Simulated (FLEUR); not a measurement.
## GdPd3: exchange couplings by hand from total energies

Aim: get Heisenberg couplings of GdPd3 from the energies of collinear orders, with pencil and paper, and test them on an order left out of the fit.

Main program and level: FLEUR MaX-R8.1; PBE with U = 6 eV on Gd f; all-electron FLAPW, Dirac cores, scalar-relativistic bands.

The database entry behind the starting cell differs from later determinations by our own check (about 0.3 % short), so it need not match the best structure at ambient conditions.

### Step 1. Starting point

Symmetry: Pm-3m, No. 221, cubic system. Conventional cell: a = 4.080 Å, b = 4.080 Å, c = 4.080 Å, α = 90.00°, β = 90.00°, γ = 90.00°. Nearest to Gd lie 12 Pd at 2.88 Å. Nearest to Pd lie 4 Gd at 2.88 Å and 8 Pd at 2.88 Å. Farther neighbours are not listed.

### Step 2. The parallel order

All energies count from this run. A Hubbard U acts on the open shell, since semilocal functionals spread its electrons too much.

The file n_mmp_mat seeds the f occupations with whole cubic orbitals by Hund's first rule, so that the U acts from the first pass. inpgen writes inp.xml from crystal.txt; cutoffs, mixing, functional, smearing and local orbitals are then set in the file. The k list default-1 (kpts.xml, not shown) is a Γ-centred 8×8×8 mesh; where the ranks do not divide the number of points, some are split in two of half the weight.

inp.xml reads:

```
<?xml version="1.0" encoding="UTF-8" standalone="no"?>
<fleurInput fleurInputVersion="0.39">
   <comment>
      GdPd3
   </comment>
   <calculationSetup>
      <cutoffs Kmax="3.6" Gmax="10.8" GmaxXC="10.8" numbands="0"/>
      <scfLoop itmax="120" minDistance="0.0001" maxIterBroyd="15" imix="Anderson" alpha="0.05" precondParam="0.0" spinf="2.0" sdNocoIR="T"/>
      <coreElectrons ctail="T" frcor="F" kcrel="0" coretail_lmax="0"/>
      <xcFunctional name="pbe" relativisticCorrections="F"/>
      <magnetism jspins="2"/>
      <soc l_soc="F" theta="0.0" phi="0.0" spav="F"/>
      <expertModes spex="0" secvar="F"/>
      <geometryOptimization l_f="F" forcealpha="1.0" forcemix="BFGS" epsdisp="0.00001" epsforce="0.00001"/>
      <ldaU l_linMix="F" mixParam="0.05" spinf="1.0"/>
   </calculationSetup>
   <cell>
      <bzIntegration valenceElectrons="66.0" mode="hist" fermiSmearingEnergy="0.00183747">
         <kPointListSelection listName="default-1"/>
         <xi:include xmlns:xi="http://www.w3.org/2001/XInclude" href="kpts.xml"> </xi:include>
      </bzIntegration>
      <xi:include xmlns:xi="http://www.w3.org/2001/XInclude" href="sym.xml"> </xi:include>
      <bulkLattice scale="1.0">
         <bravaisMatrix>
            <row-1>    7.7100825883679995     0.0000000000000000     0.0000000000000000</row-1>
            <row-2>    0.0000000000000000     7.7100825883679995     0.0000000000000000</row-2>
            <row-3>    0.0000000000000000     0.0000000000000000     7.7100825883679995</row-3>
         </bravaisMatrix>
      </bulkLattice>
   </cell>
   <atomSpecies>
      <species name="Gadolinium7.000" element="Gd" atomicNumber="64">
         <mtSphere radius="2.66" gridPoints="879" logIncrement="0.015"/>
         <atomicCutoffs lmax="10" lnonsphr="8"/>
         <electronConfig flipSpins="F">
            <coreConfig>(1s1/2) (2s1/2) (2p1/2) (2p3/2) (3s1/2) (3p1/2) (3p3/2) (4s1/2) (3d3/2) (3d5/2) (4p1/2) (4p3/2) (4d3/2) (4d5/2)</coreConfig>
            <valenceConfig>(5s1/2) (5p1/2) (5p3/2) (6s1/2) (4f5/2) (4f7/2) (5d3/2) (5d5/2)</valenceConfig>
            <stateOccupation state="(4f5/2)" spinUp="2.5" spinDown="0.5"/>
            <stateOccupation state="(4f7/2)" spinUp="4.0" spinDown="0.0"/>
            <stateOccupation state="(5d3/2)" spinUp="0.4" spinDown="0.0"/>
            <stateOccupation state="(5d5/2)" spinUp="0.6" spinDown="0.0"/>
         </electronConfig>
         <energyParameters s="6" p="6" d="5" f="4"/>
         <ldaU l="3" U="6.0" J="0.0" l_amf="F"/>
         <lo type="SCLO" l="0" n="5" eDeriv="0"/>
         <lo type="SCLO" l="1" n="5" eDeriv="0"/>
      </species>
      <species name="Palladium (Pd)" element="Pd" atomicNumber="46">
         <mtSphere radius="2.66" gridPoints="879" logIncrement="0.015"/>
         <atomicCutoffs lmax="10" lnonsphr="8"/>
         <electronConfig flipSpins="F">
            <coreConfig>(1s1/2) (2s1/2) (2p1/2) (2p3/2) (3s1/2) (3p1/2) (3p3/2) (4s1/2) (3d3/2) (3d5/2)</coreConfig>
            <valenceConfig>(4p1/2) (4p3/2) (5s1/2) (4d3/2) (4d5/2)</valenceConfig>
            <stateOccupation state="(5s1/2)" spinUp="0.500000" spinDown="0.500000"/>
            <stateOccupation state="(4d3/2)" spinUp="1.800000" spinDown="1.800000"/>
            <stateOccupation state="(4d5/2)" spinUp="2.700000" spinDown="2.700000"/>
         </electronConfig>
         <energyParameters s="5" p="5" d="4" f="4"/>
         <lo type="SCLO" l="1" n="4" eDeriv="0"/>
      </species>
   </atomSpecies>
   <atomGroups>
      <atomGroup species="Gadolinium7.000">
         <relPos label="                   1">.0000000000 .0000000000 .0000000000</relPos>
         <force calculate="T" relaxXYZ="TTT"/>
      </atomGroup>
      <atomGroup species="Palladium (Pd)">
         <relPos label="                   2">.0000000000 1.000/2.000 1.000/2.000</relPos>
         <relPos label="                   3">1.000/2.000 .0000000000 1.000/2.000</relPos>
         <relPos label="                   4">1.000/2.000 1.000/2.000 .0000000000</relPos>
         <force calculate="T" relaxXYZ="TTT"/>
      </atomGroup>
   </atomGroups>
   <output dos="F" band="F" slice="F">
      <bandDOS minEnergy="-.5*Htr" maxEnergy="0.5*Htr" sigma="0.015" storeEVData="T"/>
      <plotting iplot="0" polar="F">
         <plot TwoD="T" vec1="  1.0  0.0  0.0" vec2="  0.0  1.0  0.0" vec3="  0.0  0.0  1.0" zero="  0.0  0.0  0.0" file="plot"/>
      </plotting>
      <moessbauerParams electricFieldGradient="F" isomerShift="F" coreHyperfine="F" valenceHyperfine="F"/>
   </output>
</fleurInput>
```

crystal.txt reads:

```
GdPd3
&input film=F cartesian=F /
4.08000000000  0.00000000000  0.00000000000
0.00000000000  4.08000000000  0.00000000000
0.00000000000  0.00000000000  4.08000000000
1.8897261246
1.0 1.0 1.0

4
64 0.00000000000  0.00000000000  0.00000000000 : 7.000
46 0.00000000000  0.50000000000  0.50000000000
46 0.50000000000  0.00000000000  0.50000000000
46 0.50000000000  0.50000000000  0.00000000000

&kpt div1=8 div2=8 div3=8 gamma=T /
```

Started as:

```console
> OMP_NUM_THREADS=1 inpgen -f crystal.txt > inpgen.log  # inp.xml is then edited as shown
> OMP_NUM_THREADS=1 mpirun -n 4 fleur_MPI > fleur.log
```

The log of the run:

```text
Welcome to FLEUR        (www.flapw.de)
      MaX-Release 8.1          (www.max-centre.eu)

 ========== k-point set info ==========
 Selected k-point list: default-1
 k-point list type: mesh
 0 x 0 x 0
 Number of k points: 36

 [... set-up left out ...]
 Iteration:     1   Distance:      18.36465695 me/bohr^3
 Iteration:     2   Distance:      17.53275440 me/bohr^3
 Iteration:     3   Distance:      13.16633898 me/bohr^3
 Iteration:     4   Distance:       4.37785960 me/bohr^3
 Iteration:     5   Distance:       3.07897879 me/bohr^3
[...]
[... left out ...]
            <freeEnergy value="-26421.8149158053"/>
            <extrapolationTo0K value="-26421.8146815309"/>
         </totalEnergy>
         [... left out ...]
         <ldaUDensityMatrixConvergence>
            <distance spin="1" distance="0.000000"/>
            <distance spin="2" distance="0.000001"/>
         </ldaUDensityMatrixConvergence>
         <densityConvergence units="me/bohr^3">
            <chargeDensity spin="1" distance="0.0000583374"/>
            <chargeDensity spin="2" distance="0.0000562639"/>
            <overallChargeDensity distance="0.0000989052"/>
            <spinDensity distance="0.0000579269"/>
         </densityConvergence>
      </iteration>
```

Wall time 38 s (4 MPI ranks of Intel Xeon Platinum 8488C (Sapphire Rapids), shared host); peak memory 0.3 GiB.

Spin moment in the muffin-tin sphere by atom:

```tsv
atom	spin moment in the muffin-tin sphere (μB)
Gd1	7.05
Pd2	-0.03
Pd3	-0.03
Pd4	-0.03
```

This step gave:

```
free energy                                                       : -718974.2110 eV
program's band gap on this mesh (in a metal only a level spacing) : 1.89e-4 eV
magnetization                                                     : 7.032 μB
final state                                                       : ferromagnetic
```

After 19 cycles the largest moment stands at 7.05 μB.

### Step 3. The orders used for the fit

The other orders were run with the same settings, on meshes that hold the same points. Free energies are divided by the number of Gd atoms; q is in fractions of the reciprocal vectors of the first run's cell.

```tsv
order	atoms	mesh	free energy (eV)	eV per Gd	largest moment (μB)
F +	4	8×8×8	-718974.2110	-718974.2110	7.05
AF q=(0,1/2,1/2) +-	8	8×4×8	-1437948.4304	-718974.2152	7.06
AF q=(0,0,1/2) +-	8	8×8×4	-1437948.4286	-718974.2143	7.06
```

### Step 4. Counting neighbours

With E = −Σ J e_i·e_j over ordered pairs of unit vectors, turning a neighbour from parallel to opposed costs 2J a Gd atom. So an order lies 2 Σ n J over the parallel one, n being the opposed neighbours in each shell.

```tsv
shell	distance (Å)	neighbours	opposed in AF q=(0,1/2,1/2) +-	opposed in AF q=(0,0,1/2) +-	opposed in AF q=(1/2,1/2,1/2) +-
J1	4.08	6	4	2	6
J2	5.77	12	8	8	0
J3	7.07	8	0	8	8
```

Only J1 and J2 are kept.

### Step 5. Solving

```
2 × 4 × J1 + 2 × 8 × J2 = -4.2 meV    (AF q=(0,1/2,1/2) +-)
2 × 2 × J1 + 2 × 8 × J2 = -3.3 meV    (AF q=(0,0,1/2) +-)
J1 = -0.23 meV
J2 = -0.15 meV
```

### Step 6. The test

The couplings now give the orders that were left out:

```
2 × 6 × (-0.23) = -2.8 meV    (AF q=(1/2,1/2,1/2) +-)
```

The runs themselves:

```tsv
order	atoms	mesh	free energy (eV)	eV per Gd	largest moment (μB)	over the parallel order (meV)	foretold (meV)
AF q=(1/2,1/2,1/2) +-	8	4×8×8	-1437948.4270	-718974.2135	7.05	-2.5	-2.8
```

### Step 7. Results

```json
{
 "J1 (Gd–Gd at 4.08 Å)": "-0.23 meV",
 "J2 (Gd–Gd at 5.77 Å)": "-0.15 meV",
 "largest miss on the orders left out": "0.26 meV"
}
```

**Reading.** The model misses the order left out by 0.26 meV, 6.2 % of the largest distance from the parallel order, so it holds on this test. The largest moments of the orders differ by 0.16 % of the greatest. Shells that were dropped are folded into the couplings or show in the miss. The f shell is half filled, so the spin-only picture is fair.

[Logs and program files are shortened in this print: banners, set-up blocks, solver, clock and traceback lines can be left out without a mark of their own.]

[Logs are printed without paths, hosts, clocks, repeated set-up lines and the standing remarks that a program may print on its own settings, such as how far it seeks lower states.]

[Hosts, paths, dates, database ids (printed as entryN), source tags and the programs' standing remarks are cut or masked in the printed files.]

[Where a cell is said to come from a database of computed structures, the database is the Materials Project.]
